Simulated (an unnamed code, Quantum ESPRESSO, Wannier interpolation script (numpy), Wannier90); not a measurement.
# Berry curvature and Hall response of FeNi, part 4 of 4

Wanted: a Wannier model of FeNi with spin–orbit coupling, checked against the run, and its Hall response.

Quantum ESPRESSO and Wannier90; PBE, plane waves, spinors with spin–orbit coupling; Wannier interpolation.

So far. Step 9 (Berry-phase sums): On the meshes from coarse to fine the spin Hall component z:xy at 300 K reads 66, -6 and -32 (hbar/e) S/cm. The last step changes it by about 80 %, so the sum is not converged.

### 10. Spin Hall conductivity by postw90

Level of this step: PBE plane-wave DFT on spinors with spin-orbit coupling, PseudoDojo norm-conserving fully relativistic potentials; Wannier interpolation, rigid bands, intrinsic parts; majority spin along the axis (Wannier90).

postw90 gives one component by its own formula, as a check of size and sign.

File w.win:

```
(the same file with)
berry = true
berry_task = shc
shc_method = qiao
berry_kmesh = 18 18 12
shc_alpha = 2
shc_beta = 3
shc_gamma = 1
kubo_adpt_smr = false
kubo_smr_fixed_en_width = 0.05
fermi_energy_min = 17.5911
fermi_energy_max = 19.5911
fermi_energy_step = 0.1
```

Run with:

```console
> OMP_NUM_THREADS=1 mpirun -n 2 postw90.x w > shc.out
```

What it wrote:

```text
[excerpt: banners, tables of k-points and intermediate centres left out]
                                    SYSTEM
                                    ------
                              Lattice Vectors (Ang)
                    a_1     1.437016  -1.981312   0.000000
                    a_2     1.437016   1.981312   0.000000
                    a_3     0.000000   0.000000   3.949288
                   Unit Cell Volume:      22.48864  (Ang^3)
                        Reciprocal-Space Vectors (Ang^-1)
                    b_1     2.186192  -1.585612   0.000000
                    b_2     2.186192   1.585612  -0.000000
                    b_3    -0.000000   0.000000   1.590967
 *----------------------------------------------------------------------------*
 |   Site       Fractional Coordinate          Cartesian Coordinate (Ang)     |
 +----------------------------------------------------------------------------+
 | fe   1   0.00000   0.00000   0.00000   |    0.00000   0.00000   0.00000    |
 | ni   1   0.50000   0.50000   0.50000   |    1.43702   0.00000   1.97464    |
 *----------------------------------------------------------------------------*
 *-------------------------------- POSTW90 -----------------------------------*
 |  Number of Wannier Functions               :                36             |
 |  Number of electrons per state             :                 1             |
 |  Scissor shift applied to conduction bands :             0.000             |
 |  Number of valence bands                   :       not defined             |
 |  Fermi energy     :      21 steps from   17.591 to   19.591 eV             |
 |  Output verbosity (1=low, 5=high)          :                 1             |
 |  Timing Level (1=low, 5=high)              :                 1             |
[... cut ...]
 +----------------------------------------------------------------------------+
 | Completeness relation is fully satisfied [Eq. (B1), PRB 56, 12847 (1997)]  |
 +----------------------------------------------------------------------------+
 |                  b_k Vectors (Ang^-1) and Weights (Ang^2)                  |
 |                  ----------------------------------------                  |
 |            No.         b_k(x)      b_k(y)      b_k(z)        w_b           |
 |            ---        --------------------------------     --------        |
 +----------------------------------------------------------------------------+
 |                           b_k Directions (Ang^-1)                          |
 |                           -----------------------                          |
 |            No.           x           y           z                         |
 |            ---        --------------------------------                     |
 +----------------------------------------------------------------------------+
 Reading restart information from file w.chk :
 written on   at 20:44:34 ... done
 Reading overlaps from w.mmn in get_AA_R
 Reading spin matrices from w.spn in get_SS_R : Created
 Reading spin matrices from w.spn in get_SHC_R : Created
 Reading overlaps from w.mmn in get_SHC_R
 Properties calculated in module  b e r r y
   * Spin Hall Conductivity
     Qiao's SHC (Phys.Rev.B 98.214402)
     Fermi energy scan
 Calculation started
   k-points       wall      diff
 Interpolation grid: 18 18 12
 Using fixed smearing
       fixed smearing width    0.050 eV
 Output data files related to Spin Hall conductivity:
   * w-shc-fermiscan.dat
 All done: postw90 exiting
```

The component asked for, x:yz, has its spin off the axis of the moments.

T = 0 K, mesh [18, 18, 12]. The spin Hall conductivity, x:yz by shift of the Fermi energy, zero at the Fermi energy typed for the model:

```
shift of the Fermi energy (eV)  spin Hall conductivity, x:yz ((hbar/e) S/cm)
                        -1.000                                          61.1
                        -0.900                                           846
                        -0.800                                           378
                        -0.700                                           637
                        -0.600                                           690
                        -0.500                                          1795
                        -0.400                                           274
                        -0.300                                           836
                        -0.200                                           788
                        -0.100                                           107
                         0.000                                          1226
                         0.100                                           161
                         0.200                                          -100
                         0.300                                          -442
                         0.400                                           200
                         0.500                                          56.8
                         0.600                                          88.9
                         0.700                                           338
                         0.800                                            91
                         0.900                                           339
                         1.000                                           956
```

The scan is centred on the Fermi energy typed for the model. At zero temperature and on this coarse mesh it is a rough check: at zero shift it gives 1226, and the dense sum at 300 K gave 596 for this component, at a Fermi energy moved by -27 meV. The two also damp close pairs of states differently (0.05 and 0.02 eV), which matters where spin–orbit splittings are that small.

### 11. Results

* state: ferromagnetic
* anomalous Hall conductivity at 300 K (yz, zx, xy): 0, 0, -607 S/cm
* anomalous Nernst conductivity at 300 K: 0, 0, 1 A/(m K), in doubt
* spin Hall conductivity z:xy (spin:current,field) at 300 K: -32 (hbar/e) S/cm
* Wannier functions: 36, miss along the path 11 meV r.m.s. near the Fermi energy

In words: At 300 K the intrinsic Hall conductivity along the spin axis is -607 S/cm (in doubt, see below). The spin Hall conductivity z:xy is -32 (hbar/e) S/cm (in doubt, see below). Within ±1.0 eV this spin Hall component is largest in size, about 458, with the Fermi energy shifted by -0.50 eV, and it changes sign in that range; away from zero shift the mesh wasn't checked. In doubt: the Hall value (not converged in the mesh), the Nernst value (not converged in the mesh) and the spin Hall value (not converged in the mesh; on the coarsest mesh the averaging over the point group removed a part that isn't small against it). A shift of the Fermi energy by ±0.1 eV moves the largest component between -610 and -376 S/cm. The curvature is concentrated in small spots (up to 5257 Å² on the map), which is why the sums need dense meshes. The search found 3 touching points with a Chern number within 0.2 eV of the Fermi energy; their charges sum to +3, so the list is not whole. In the results only the spin Hall component with the spin along the moments is given; where spin–orbit splittings are small, it also hangs on the damping of close pairs (0.02 eV here). Only the intrinsic part is computed; wherever there are carriers, scattering adds side-jump and skew parts of either sign. The typed magnetic state was kept; it was not shown to be the lowest, and a real sample may order otherwise. The cell comes from a database of computed structures and need not be a phase that has been made.

[Logs and program files are shortened in this print: banners, set-up blocks, solver, clock and traceback lines can be left out without a mark of their own.]

[Logs are printed without paths, hosts, clocks, repeated set-up lines and the standing remarks that a program may print on its own settings, such as how far it seeks lower states.]

[Hosts, paths, dates, database ids (printed as entryN), source tags and the programs' standing remarks are cut or masked in the printed files.]

[Where a cell is said to come from a database of computed structures, the database is the Materials Project.]

[Lattice constants of own cells that a recipe calls measured were typed without a cited source.]

[This study's Quantum ESPRESSO runs used version 7.5.]
